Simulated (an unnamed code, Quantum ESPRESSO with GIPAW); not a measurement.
# TiO2: reducing one 17O shielding tensor by hand

A GIPAW calculation (PBEsol, plane-wave PAW, Quantum ESPRESSO with GIPAW in a patched development version; no macroscopic shape term) gives this shielding tensor, in ppm and Cartesian axes, for one O site of TiO2 (atom 4; bridging Ti-O-Ti, 137°; site symmetry 1):

```
   -461.58     -202.78     -217.17
   -197.49     -336.58      234.55
   -210.15      250.85     -385.97
```

The cell is the P3_121 form of a database entry, atoms relaxed, static and at 0 K.

**Task.** Find the isotropic shielding, the principal values, span and skew, and the reduced anisotropy and asymmetry.

1. The isotropic value is a third of the trace: (-461.58 − 336.58 − 385.97) / 3 = -394.7 ppm.

2. Line positions depend to first order on the symmetric part alone, (σ + σᵀ)/2. The antisymmetric part, at most 8.1 ppm here, drops out. Less the isotropic value, the symmetric part is

```
    -66.87     -200.14     -213.66
   -200.14       58.13      242.70
   -213.66      242.70        8.74
```

3. For this traceless matrix D, let p = tr(D²)/6 = 49524 and q = det(D)/2 = 10828631. With φ = arccos(q / p^(3/2)) / 3 = 3.57°, the eigenvalues are 2√p cos(φ + 120°·m): 444.2, -198.1 and -246.1. So σ11 = -640.8, σ22 = -592.8 and σ33 = 49.5 ppm.

4. Span Ω = σ33 − σ11 = 690.3 ppm. Skew κ = 3(σ_iso − σ22)/Ω = 0.86.

5. In the Haeberlen order, zz is the value farthest from σ_iso (49.5), yy the nearest (-592.8). The reduced anisotropy is σ_zz − σ_iso = 444.2 ppm and η = (σ_yy − σ_xx)/(σ_zz − σ_iso) = 0.11.

6. From the shielding alone, a static powder pattern of a rigid site is 690.3 ppm wide, with its peak 642.3 ppm from the most shielded edge; the quadrupolar coupling of this nucleus reshapes it and can swamp it.

Wall times in the study that this comes from, which may hold more runs than are used here (PBEsol, TiO2, 9 atoms, k-mesh 4×4×3, cutoff 60 Ry), all on 4 MPI ranks of Arm Neoverse V1, shared host:

| program | run | wall time |
| --- | --- | --- |
| Quantum ESPRESSO's pw.x | SCF | 3 min |
| Quantum ESPRESSO's gipaw.x | NMR shieldings | 21 min |

Each time is that of one step. Some steps read the files of earlier runs, which need not all be listed here.

[Banner, clock, file and message-heading lines were taken out of the pw.x and gipaw.x logs.]

[Logs are printed without paths, hosts, clocks, repeated set-up lines and the standing remarks that a program may print on its own settings, such as how far it seeks lower states.]

[Hosts, paths, dates, database ids (printed as entryN), source tags and the programs' standing remarks are cut or masked in the printed files.]

[This study's Quantum ESPRESSO runs used a patched development version (8.0dev).]
